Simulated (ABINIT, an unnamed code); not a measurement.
# K2LiAlH6 (Fm-3m): G0W0 on several meshes in ABINIT, part 2 of 2

How does the mesh move the gap of K2LiAlH6 (Fm-3m)?

ABINIT 10.8.3.22 (patched build); LDA and many-body steps on it, plane waves. Known limits of the many-body steps: not at the basis limit; coarse k mesh.

So far. Step 4 (2×2×2): The gap on the mesh goes from 2.15 eV to 4.10 eV, a correction of +1.95 eV. Step 5 (Empty states on the mesh, 4×4×4 mesh, 100 bands): On this mesh the gap is 2.154 eV.

### 7. 4×4×4

This step: G0W0 on LDA, plane waves, norm-conserving pseudopotentials.

run.abi

```
acell 3*1.0 Angstrom
rprim 
  -0.000000000000 3.880349530400 3.880349530400
  3.880349530400 0.000000000000 3.880349530400
  3.880349530400 3.880349530400 0.000000000000
ntypat 4
znucl 19 3 13 1
natom 10
typat 1 1 2 3 4 4 4 4 4 4
xred 
  0.750000000000 0.750000000000 0.750000000000
  0.250000000000 0.250000000000 0.250000000000
  0.500000000000 0.500000000000 0.500000000000
  0.000000000000 -0.000000000000 -0.000000000000
  0.772107360000 0.227892640000 0.227892640000
  0.772107360000 0.227892640000 0.772107360000
  0.227892640000 0.772107360000 0.772107360000
  0.227892640000 0.772107360000 0.227892640000
  0.227892640000 0.227892640000 0.772107360000
  0.772107360000 0.772107360000 0.227892640000
pp_dirpath "pseudos"
pseudos "K.upf, Li.upf, Al.upf, H.upf"
ecut 33
ngkpt 4 4 4
nshiftk 1
shiftk 0 0 0
kptopt 1
chksymbreak 0
istwfk *1
occopt 1
irdwfk 1
optdriver 4
nband 92
gwcalctyp 0
ecutsigx 33
symsigma 1
nkptgw 2
kptgw 
  0.5000000000 0.5000000000 0.0000000000
  0.0000000000 0.0000000000 0.0000000000
bdgw 
  14 18
  14 19
ecuteps 4.2
irdscr 1
ppmodel 1
indata_prefix "in"
outdata_prefix "out"
tmpdata_prefix "tmp"
```

The run is started by

```bash
$ abinit run.abi > log
```

Numbers of over 12 decimals in the logs are rounded to 6 here.

Log:

```text
.Version 10.8.3.22 of ABINIT. v10.8.2 released Aug 2026.

 Symmetries : space group Fm -3 m (#225); Bravais cF (face-center cubic)
[... echo of the input left out ...]
== DATASET  1 ==================================================================
-   mpi_nproc: 1, omp_nthreads: -1 (-1 if OMP is not activated)

--- !DatasetInfo
iteration_state: {dtset: 1, }
dimensions: {natom: 10, nkpt: 8, mband: 92, nsppol: 1, nspinor: 1, nspden: 1, mpw: 7165, }
cutoff_energies: {ecut:  33.0, pawecutdg:  -1.0, }
electrons: {nelect:   3.00000000E+01, charge:   0.00000000E+00, occopt:   1.00000000E+00, tsmear:   1.00000000E-02, }

 SIGMA: Calculation of the GW corrections

 Based on a program developped by R.W. Godby, V. Olevano, G. Onida, and L. Reining.
 Incorporated in ABINIT by V. Olevano, G.-M. Rignanese, and M. Torrent.
.Using double precision arithmetic ; gwpc =  8

[... cell and pseudopotentials left out ...]
--------------------------------------------------------------------------------

 ==== K-mesh for the wavefunctions ====
 Number of points in the irreducible wedge :     8
[... list of points left out ...]
 Together with 48 symmetry operations and time-reversal symmetry
 yields    64 points in the full Brillouin Zone.

 ==== Q-mesh for screening function ====
 Number of points in the irreducible wedge :     8
[... list of points left out ...]
 Together with 48 symmetry operations and time-reversal symmetry
 yields    64 points in the full Brillouin Zone.

 vcoul_init : cutoff-mode = AUXILIARY_FUNCTION
 q-points for optical limit:   1
     1)      0.000010    0.000020    0.000030
 setmesh: FFT mesh size selected  =    54x   54x   54
          total number of points  =       157464

 Number of electrons calculated from density =   30.0000; Expected =   30.0000
[...]
number of omega for Sigma on real axis              0
 max omega for Sigma on real axis  [eV]           0.00
 zcut for avoiding poles [eV]                     0.10

 EPSILON^-1 parameters (SCR file):
 dimension of the eps^-1 matrix on file            331
 dimension of the eps^-1 matrix used               331
 number of plane-waves for wavefunctions          7119
 number of bands                                    92
 number of q-points in IBZ                           8
 number of frequencies                               2
 number of real frequencies                          1
 number of imag frequencies                          1

 matrix elements of self-energy operator (all in [eV])

 Perturbative Calculation

--- !SelfEnergy_ee
iteration_state: {dtset: 1, }
kpoint     : [   0.500,    0.500,    0.000, ]
spin       : 1
KS_gap     :    3.368
QP_gap     :    5.743
Delta_QP_KS:    2.374
data: !SigmaeeData |
     Band     E0 <VxcDFT>   SigX SigC(E0)      Z dSigC/dE  Sig(E)    E-E0       E
       14  -0.020 -10.401 -14.240   2.294   0.782  -0.279 -11.609  -1.208  -1.228
       15   2.200 -11.303 -14.473   1.834   0.796  -0.256 -12.367  -1.064   1.137
       16   5.569  -8.680  -3.923  -3.185   0.833  -0.200  -7.370   1.310   6.879
[...]
--- !SelfEnergy_ee
iteration_state: {dtset: 1, }
kpoint     : [   0.000,    0.000,    0.000, ]
spin       : 1
KS_gap     :    2.726
QP_gap     :    4.746
Delta_QP_KS:    2.020
data: !SigmaeeData |
     Band     E0 <VxcDFT>   SigX SigC(E0)      Z dSigC/dE  Sig(E)    E-E0       E
[...]
18   7.342  -8.618  -3.834  -3.380   0.818  -0.222  -7.469   1.149   8.491
       19   7.342  -8.618  -3.834  -3.380   0.818  -0.222  -7.469   1.149   8.491

== END DATASET(S) ==============================================================
================================================================================

 -outvars: echo values of variables after computation  --------
           etotal      0.0000000000E+00
            nband          92
             nkpt           8
          spgroup         225
 [... the other variables as echoed above ...]

 Calculation completed.
```

Numbers from this step:

* G0W0 gap on the points computed: 4.207 eV
* starting gap on the mesh: 2.154 eV
* k of the valence top: 0.5, 0.5, 0
* k of the conduction bottom: 0, 0, 0
* Z at the valence top: 0.796
* Z at the conduction bottom: 0.824
* least direct G0W0 gap on the computed points: 4.746 eV

Against G0W0 in ABINIT (2×2×2 mesh, 92 bands, screening to 114.3 eV, Godby-Needs plasmon pole), the gap moves by +0.105 eV.

### 8. The runs together

```
  run   mesh  bands  screening cutoff (eV)  DFT gap (eV)  gap on the mesh (eV)  direct (eV)  ε∞ used
2×2×2  2×2×2     92                  114.3         2.154                 4.102        4.628     4.23
4×4×4  4×4×4     92                  114.3         2.154                 4.207        4.746     3.49
```

### 9. Summary of results

- 2×2×2: 4.102 eV
- 4×4×4: 4.207 eV
- known limits: not at the basis limit; coarse k mesh

4×4×4: +0.105 eV against 2×2×2. Bands and cutoff are finite, so the gap is not at the basis limit. The miss can reach some tenths of an eV and take either sign; the mesh is an error of its own. In the G0W0 runs levels were corrected at 2 k points alone, so a gap called «on the mesh» is the least over those, and an edge elsewhere would be missed. The 2×2×2 mesh is coarse for this cell, which bears on the long-range parts of exchange and screening.

[Paths, hosts, dates, memory and timing lines, banners, echoed tables and standing remarks are left out of the program output.]

[Logs are printed without paths, hosts, clocks, repeated set-up lines and the standing remarks that a program may print on its own settings, such as how far it seeks lower states.]

[Runs of the session that timed out or met a known fault of the program may be left out.]

[Hosts, paths, dates, database ids (printed as entryN), source tags and the programs' standing remarks are cut or masked in the printed files.]

[G0W0 gaps are taken among the corrected bands and points alone; a level outside them can change the order at an edge.]

[Where the unnamed code stands beside ABINIT at settings called matched, ABINIT's density can come from a denser mesh and the files from another edition; pairs whose starting gaps differed by over 0.03 eV were left out, so agreement reads better than it is.]
